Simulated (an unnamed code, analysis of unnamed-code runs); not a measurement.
# Charge state 0 of V_Br in LiBr (Fm-3m), part 2 of 2

Aim: the structure, spin and electronic states of V_Br in LiBr (Fm-3m) with charge 0. The model is a cell of 90 host atoms with 1 Br taken out.

unnamed code; plane-wave PAW DFT, PBE; relaxation and single points of a defect supercell.

So far: Starting point; Relaxation, PBE.

### 3. Single point on the relaxed structure

Level of this step: plane-wave PAW DFT, PBE; single point of a neutral defect supercell on the structure relaxed with PBE (unnamed code).

This run also reports how far each state near the gap is spread, and the spin density at the nuclei.

q0_M1.point/input.yaml

```yaml
crystal:
  checkpoint: "../q0_M1.relax_smeared.run"
  host: checkpoint
basis:
  ecutwfc: 420
  xc_grid: 2
hamiltonian:
  xc: pbe
kpoints:
  mp_grid: { grid: [1, 1, 1] }
magnetization:
  spin_polarized: true
  initial_magnetization: 1
  spin_locking: { lock_magnetization: hard }
scf:
  occupations: { method: fermi_dirac, width: 0.01 }
  max_iter: 80
output:
  forces: true
  eigenvalues: true
  charged_corrections:
    epsilon: 3.56
    static_epsilon: 12.63
    defect_position: [0.5, 0.5, 0.5]
  eigenstates: { localisation: true }
  populations: true
  efg: {}
  band_densities: [{ bands: [v1, v1] }, { bands: [c1, c1] }]
  write_density: true
  write_potential: true
  volumetric_format: npy
  elf: true
checkpoint:
  read: "../q0_M1.relax_smeared.run"
  write: "../q0_M1.point.run"
  compress: false
  write_wavefunctions: false
  write_every: 100000
```

On the command line:

```sh
$ dft run input.yaml --threads 4 --pin off --max-ram 7536MiB --backend cpu --events-out ev --progress --plain --runs-dir out
```

Numbers of over 12 decimals in the logs are rounded to 6 here.

Log:

```text
[...]
crystal.checkpoint: the structure is that of <dir>, a `relax` run, at its step 5: its result, under pbe at a charge of 0 e; 89 atoms read, 0 with a starting moment; crystal.structure_sha256 for this input is
[...]
Crystal: 89 atoms, lattice volume = 1880.800 Å³
Basis set: ecut = 420 eV, 36763 PW (Γ), exchange–correlation on 160×160×270 points (8 copies of the dense FFT grid, shifted against one another)
Bands: 311, of which v1, the nominal top of the filled ones, is band 222 counted from 1 (221 counted from 0)
Symmetry: 1 space group operations
[...]
k-points: 1
[...]
Starting moments: Σ|m| = 1 μB on 89 of 89 sites; this step starts from the density that it was given
[...]
SCF iter   1: F=—  HF=-131804.627865 eV  |F-HF|=—  |Δ(HF+E_count)|=         —  Δρ=3.36e-7 (↑3.35e-7 ↓3.36e-7)  dr2=1.20e-8  dr2_m=1.16e-10  M=1.000 μB ∫|m|=1.036 μB  β_m=0.30  ethr=8.57e-12  ⟨swp⟩=5.0  Hψ=1481  notcnv=0
[...]
SCF iter   2: F=-131804.627865 eV  HF=-131804.627865 eV  |F-HF|=2.50e-9  |Δ(HF+E_count)|=   2.94e-9  Δρ=2.62e-7 (↑2.62e-7 ↓2.60e-7)  dr2=7.45e-9  dr2_m=6.79e-11  M=1.000 μB ∫|m|=1.036 μB  ethr=2.71e-12  ⟨swp⟩=6.5  Hψ=2545  notcnv=0
SCF 1 converged in 2 iterations: F = -131804.627865 eV  dr2 = 7.45e-9
[...]
SCF converged after 2 iterations
Magnetization: 1.0000 μB (222.0000 up, 221.0000 down)
Absolute magnetization: 1.0367 μB (∫|ρ↑−ρ↓|, with the PAW one-centre terms)
[...]
Per-site moments (μB) at R_I (Å): [(6.272250875475043e-5, 1.135819), (2.4470848993762456e-5, 1.135034), (2.764873519972682e-5, 1.135218), [... 86 left out ...]
Free energy (F): -131804.627865 eV
[...]
Internal energy: -131804.627865 eV  (E = F + TS)
E sigma→0 (E₀):  -131804.627865 eV
Fermi energy:    5.784413 (↑ 6.135464, ↓ 4.049444) eV
[...]
--- Forces (eV/Å), atoms counted from 1 ---
  atom   1  Li    -0.00016283    -0.00017067     0.00017267
  atom   2  Br    -0.00030351    -0.00011642    -0.00039829
  [... 15 atoms left out ...]
  atom  18  Br     0.00098536     0.00068104    -0.00075375
  [... 19 atoms left out ...]
  atom  38  Br     0.00053867     0.00110387    -0.00097944
  [... 7 atoms left out ...]
  atom  46  Li    -0.00039227    -0.00042643    -0.00066476
  atom  47  Br     0.00104645     0.00105595    -0.00045256
  [... 5 atoms left out ...]
  atom  53  Br    -0.00057403    -0.00066526     0.00069471
  atom  54  Li     0.00068113    -0.00129337    -0.00067492
  [... 1 atom left out ...]
  atom  56  Li     0.00081357    -0.00024309     0.00011737
  [... 17 atoms left out ...]
  atom  74  Li    -0.00089929     0.00043849    -0.00050491
  [... 1 atom left out ...]
  atom  76  Li    -0.00032582     0.00068663     0.00029211
  [... 7 atoms left out ...]
  atom  84  Li     0.00061314     0.00062510     0.00102236
  [... 5 atoms left out ...]
  max |Σ_I F_I| component: 1.17e-5 eV/Å
--- PAW observables at the nuclei: V_zz in 10²¹ V/m², potentials from the cell's mean, atoms counted from 1 ---
  [... 34 lines on atoms farther from the defect left out ...]
  atom  18  Br V_zz =    +2.222535   η = 0.2053   by run symmetry: allowed
            electrostatic potential = -4905.207431 V   contact ρ = 293235.980449 e/Å³   contact ρ_s (e/Å³): all electrons +0.470064, valence +0.460016
  [... 38 lines on atoms farther from the defect left out ...]
  atom  38  Br V_zz =    +2.222692   η = 0.2053   by run symmetry: allowed
[...]
atom  46  Li V_zz =    +0.021293   η = 0.3480   by run symmetry: allowed
[...]
atom  47  Br V_zz =    +2.282216   η = 0.2129   by run symmetry: allowed
[...]
atom  53  Br V_zz =    +2.229506   η = 0.2103   by run symmetry: allowed
[...]
atom  54  Li V_zz =    +0.021091   η = 0.3730   by run symmetry: allowed
[...]
atom  56  Li V_zz =    +0.021077   η = 0.3743   by run symmetry: allowed
[...]
atom  74  Li V_zz =    +0.021045   η = 0.3746   by run symmetry: allowed
[...]
atom  76  Li V_zz =    +0.021082   η = 0.3734   by run symmetry: allowed
[...]
atom  84  Li V_zz =    +0.021210   η = 0.3484   by run symmetry: allowed
[...]
--- Band table (eV) ---
[...]
--- Löwdin populations: 89 sites ---
  site symbol       q [e]    m [muB]
     0     Li      2.3781     0.0004
     1     Br      7.5610     0.0001
  [... 15 atoms left out ...]
    17     Br      7.5632     0.0123
  [... 19 atoms left out ...]
    37     Br      7.5632     0.0122
  [... 7 atoms left out ...]
    45     Li      2.4278     0.0901
    46     Br      7.5630     0.0121
  [... 5 atoms left out ...]
    52     Br      7.5632     0.0123
    53     Li      2.4277     0.0902
  [... 1 atom left out ...]
    55     Li      2.4275     0.0898
  [... 17 atoms left out ...]
    73     Li      2.4276     0.0900
  [... 1 atom left out ...]
    75     Li      2.4274     0.0897
  [... 7 atoms left out ...]
    83     Li      2.4279     0.0904
  [... 5 atoms left out ...]
  spilling = 0.006730 (of n_electrons = 443.000000)
--- Band densities, each state counted as filled ---
  window                                       electrons  max residual (eV)  cut levels
  bands: [v1, v1]                    1.000000 + 1.000000             1.6e-4           0
  bands: [c1, c1]                    1.000000 + 1.000000             7.4e-5           0
```

It took 20 s on 4 threads of Intel Xeon Platinum 8488C (Sapphire Rapids), shared host; peak memory 3.3 GiB; 76 s of CPU time.

From eigenstates.tsv, first k-point; energies on the run's zero. The participation number counts the atoms that a state is spread over, of 89; bands count from 0.

| spin | band | energy (eV) | occupation | participation | largest share on | share |
| --- | --- | --- | --- | --- | --- | --- |
| down | 215 | 1.768 | 1.00 | 36.9 | Br6 | 0.05 |
| down | 216 | 1.792 | 1.00 | 35.6 | Br28 | 0.04 |
| down | 217 | 1.792 | 1.00 | 35.7 | Br83 | 0.04 |
| down | 218 | 1.866 | 1.00 | 48.7 | Br8 | 0.03 |
| down | 219 | 1.873 | 1.00 | 46.6 | Br10 | 0.03 |
| down | 220 | 1.874 | 1.00 | 46.4 | Br89 | 0.03 |
| down | 221 | 6.216 | 0.00 | 16.2 | Li54 | 0.10 |
| down | 222 | 6.995 | 0.00 | 76.2 | Li54 | 0.03 |
| down | 223 | 7.596 | 0.00 | 78.1 | Li52 | 0.02 |
| down | 224 | 7.650 | 0.00 | 71.7 | Li80 | 0.02 |
| down | 225 | 7.657 | 0.00 | 83.0 | Li48 | 0.02 |
| up | 216 | 1.790 | 1.00 | 36.0 | Br28 | 0.04 |
| up | 217 | 1.790 | 1.00 | 36.0 | Br83 | 0.04 |
| up | 218 | 1.864 | 1.00 | 48.4 | Br8 | 0.03 |
| up | 219 | 1.872 | 1.00 | 46.1 | Br10 | 0.03 |
| up | 220 | 1.873 | 1.00 | 45.9 | Br89 | 0.03 |
| up | 221 | 5.353 | 1.00 | 10.9 | Li54 | 0.12 |
| up | 222 | 6.918 | 0.00 | 84.0 | Li3 | 0.02 |
| up | 223 | 7.543 | 0.00 | 47.2 | Li84 | 0.04 |
| up | 224 | 7.616 | 0.00 | 47.7 | Li11 | 0.03 |
| up | 225 | 7.650 | 0.00 | 82.8 | Li48 | 0.02 |
| up | 226 | 7.705 | 0.00 | 72.0 | Li5 | 0.03 |

Under PBE at the zone centre alone, the highest filled state is spin up, spread over 11 of 89 atoms, and the lowest empty one, 0.86 eV above it, is spin down, spread over 16 of 89 atoms.

Löwdin populations of the atoms near the centre, and their excess over far atoms of the same element, which can also hold differences between inequivalent host sites (the log counts sites from 0):

| atom | distance from the centre (Å) | electrons | excess |
| --- | --- | --- | --- |
| Li56 | 2.74 | 2.427 | 0.049 |
| Li54 | 2.74 | 2.428 | 0.049 |
| Li84 | 2.74 | 2.428 | 0.050 |
| Li46 | 2.74 | 2.428 | 0.049 |
| Li76 | 2.74 | 2.427 | 0.049 |
| Li74 | 2.74 | 2.428 | 0.049 |
| Br18 | 3.86 | 7.563 | 0.003 |
| Br47 | 3.86 | 7.563 | 0.002 |

The atoms' spheres hold 0.23 of the 1 μB, none over 0.03 μB.

Contact couplings A = (2/3) μ0 ge μB gN μN ρs / (2S h), for each element's most abundant magnetic isotope:

| atom | isotope | distance from the centre (Å) | contact spin density (e/Å³) | A (MHz) |
| --- | --- | --- | --- | --- |
| Br16 | 79Br | 3.87 | 0.761 | 126.7 |
| Br55 | 79Br | 3.87 | 0.761 | 126.7 |
| Br75 | 79Br | 3.87 | 0.761 | 126.7 |
| Br36 | 79Br | 3.87 | 0.761 | 126.6 |
| Br26 | 79Br | 3.87 | 0.741 | 123.3 |
| Br65 | 79Br | 3.88 | 0.740 | 123.3 |
| Br44 | 79Br | 3.87 | 0.492 | 81.9 |
| Br47 | 79Br | 3.86 | 0.491 | 81.7 |
| Br53 | 79Br | 3.86 | 0.472 | 78.5 |
| Br73 | 79Br | 3.87 | 0.471 | 78.5 |

Spin density in the ac plane at fractional y = 0.500, through the centre, with atoms of Br within 0.45 Å of it.

Ten even steps from '0' (-0.06 × 1e-2 e/Å³) to '9' (2.97 × 1e-2 e/Å³), each cell a mean:
```
000000000000000000000000000000000
000000000000000000000000000000000
000000000000000000000000000000000
000000000000000000000000000000000
000000000000000000000000000000000
000000000000000000000000000000000
000000000000000000000000000000000
000000110000000000000000000000000
000000000001111000000000000000000
000000000123444432100000000000000
000000000135678876542100000000000
100000000124689999875420000000011
000000000012467899987642000000000
000000000000123567776542100000000
000000000000000122333321000000000
000000000000000000000000000000000
000000000000000000000000011000000
000000000000000000000000000000000
000000000000000000000000000000000
000000000000000000000000000000000
000000000000000000000000000000000
000000000000000000000000000000000
000000000000000000000000000000000
000000000000000000000000000000000
```
Columns run along a (11.7 Å), rows up along c (19.5 Å). Atoms in or near the plane, at fractional coordinates: Br at (0.17, 0.10), Br at (0.17, 0.30), Br at (0.17, 0.50), Br at (0.17, 0.70), Br at (0.17, 0.90), Br at (0.50, 0.10), Br at (0.50, 0.30), Br at (0.50, 0.70), Br at (0.50, 0.90), Br at (0.83, 0.10), Br at (0.83, 0.30), Br at (0.83, 0.50), Br at (0.83, 0.70), Br at (0.83, 0.90).

Electrostatic potential energy in the ac plane at fractional y = 0.500, through the centre, with atoms of Br within 0.45 Å of it. With pseudopotentials it is smooth inside the atoms' cores, unlike the true potential.

Ten even steps from '0' (-70 eV) to '9' (8 eV), each cell a mean:
```
999999999999999999999999999999999
998523589999985235899999852358999
999720027999997200279999972002799
999997668999999976689999999766899
999999999999999999999999999999999
999989999999999899999999998999999
998511379999985113799999851137999
999841016999997310279999984102799
999998778999999987789999999887899
999999999999999999999999999999999
999878999999999999999999987899999
998500158999999999999999840026999
999962126999999999999999985212799
999999989999999999999999999998999
999999999999999999999999999999999
999766899999997568999999875689999
999500048999995100489999850004899
999974337999999743379999997434799
999999999999999999999999999999999
999999999999999999999999999999999
998644799999986447999999864479999
999610037999996100289999961003799
999986457999999864579999998645799
999999999999999999999999999999999
```
Columns run along a (11.7 Å; values clipped at the 3rd and 97th percentile), rows up along c (19.5 Å). Atoms in or near the plane, at fractional coordinates: Br at (0.17, 0.10), Br at (0.17, 0.30), Br at (0.17, 0.50), Br at (0.17, 0.70), Br at (0.17, 0.90), Br at (0.50, 0.10), Br at (0.50, 0.30), Br at (0.50, 0.70), Br at (0.50, 0.90), Br at (0.83, 0.10), Br at (0.83, 0.30), Br at (0.83, 0.50), Br at (0.83, 0.70), Br at (0.83, 0.90).

Valence density in the ac plane at fractional y = 0.500, through the centre, with atoms of Br within 0.45 Å of it. It is the smooth field of the valence electrons, not physical close to the nuclei.

Ten even steps from '0' (0.0 e/Å³) to '9' (1.1 e/Å³), each cell a mean:
```
001221000000012210000000122100000
014897741000149977410001489774100
002685597200026855962000268559620
000125675210001256752100012567521
000000000000000000000000000000000
012332100000123321000001234310000
014897762000149877620001499776200
001586697300015866972000158669720
000013554210000135542000001355420
000000000000000000000000000000000
013554210000000000000001355421000
014985774100000000000001498577310
001377798310000000000000147779730
000001333100000000000000000233310
000100000000001000000000010000000
014676420000147764200001477642000
013884684100138846941001488468410
000257897310002578973100025789620
000001222100000011221000000112110
001111000000011110000000111100000
014887631000148876310001488763100
003784596100037845952000378459620
000146886310001468863100014688631
000000111000000001110000000011100
```
Columns run along a (11.7 Å), rows up along c (19.5 Å). Atoms in or near the plane, at fractional coordinates: Br at (0.17, 0.10), Br at (0.17, 0.30), Br at (0.17, 0.50), Br at (0.17, 0.70), Br at (0.17, 0.90), Br at (0.50, 0.10), Br at (0.50, 0.30), Br at (0.50, 0.70), Br at (0.50, 0.90), Br at (0.83, 0.10), Br at (0.83, 0.30), Br at (0.83, 0.50), Br at (0.83, 0.70), Br at (0.83, 0.90).

From the caveats of place-levels on the PBE run of this state at the zone centre alone, each cut to its opening words:

- charge 0 (1 μB): its only k-point is the zone centre, where a defect's energies can be off by tenths of an eV or more
- charge 0 (1 μB): flagged: stability check not made

### 4. Summary of results

| Item | Value |
| --- | --- |
| charge | 0 |
| total moment | 1.00 μB, locked in the input |
| energy gained in the first finished relaxation of this state as set up | 0.16 eV, from the randomly displaced start |
| largest displacement from the ideal sites | 0.03 Å |
| atoms nearest to the centre | Li 2.74, Li 2.74, Li 2.74, Li 2.74, Li 2.74, Li 2.74 Å |
| highest filled state at the first k-point | spin up, spread over 11 of 89 atoms |
| lowest empty state at the first k-point | 0.86 eV above it, spin down, spread over 16 of 89 atoms |
| largest contact hyperfine coupling | 127 MHz (79Br, Br16) |

In words: At charge 0 the cell relaxes by 0.16 eV from its start (a figure that depends in part on that start) in its first finished relaxation; after the last one (PBE) atoms stand up to 0.03 Å from the ideal sites; at the first k-point the highest filled state is spread over 11 of 89 atoms and the lowest empty one lies 0.86 eV above it. place-levels (PBE) holds charge 0 at 1 μB, and puts (+1/0) at 3.90 eV above the valence top, with a gap of 4.91 eV. The energy fell by 0.164 eV from the randomly displaced start; against the sites as typed, Br38 ends farthest off, by 0.03 Å, once the mean shift is taken out. Limits: sampling at the zone centre alone can move energies of charged and open-shell states by tenths of an eV or more in cells of this size; PBE makes the gap too small and tends to spread out bound carriers.

[Logs are printed without paths, hosts, clocks, repeated set-up lines and the standing remarks that a program may print on its own settings, such as how far it seeks lower states.]

[Hosts, paths, dates, database ids (printed as entryN), source tags and the programs' standing remarks are cut or masked in the printed files.]

[A defect's name tells the site on which it was built; relaxed atoms can leave that site.]

[For some hosts the program warned that the k-mesh of the response run may be too coarse for force constants and the static dielectric constant; such warnings are not shown here.]
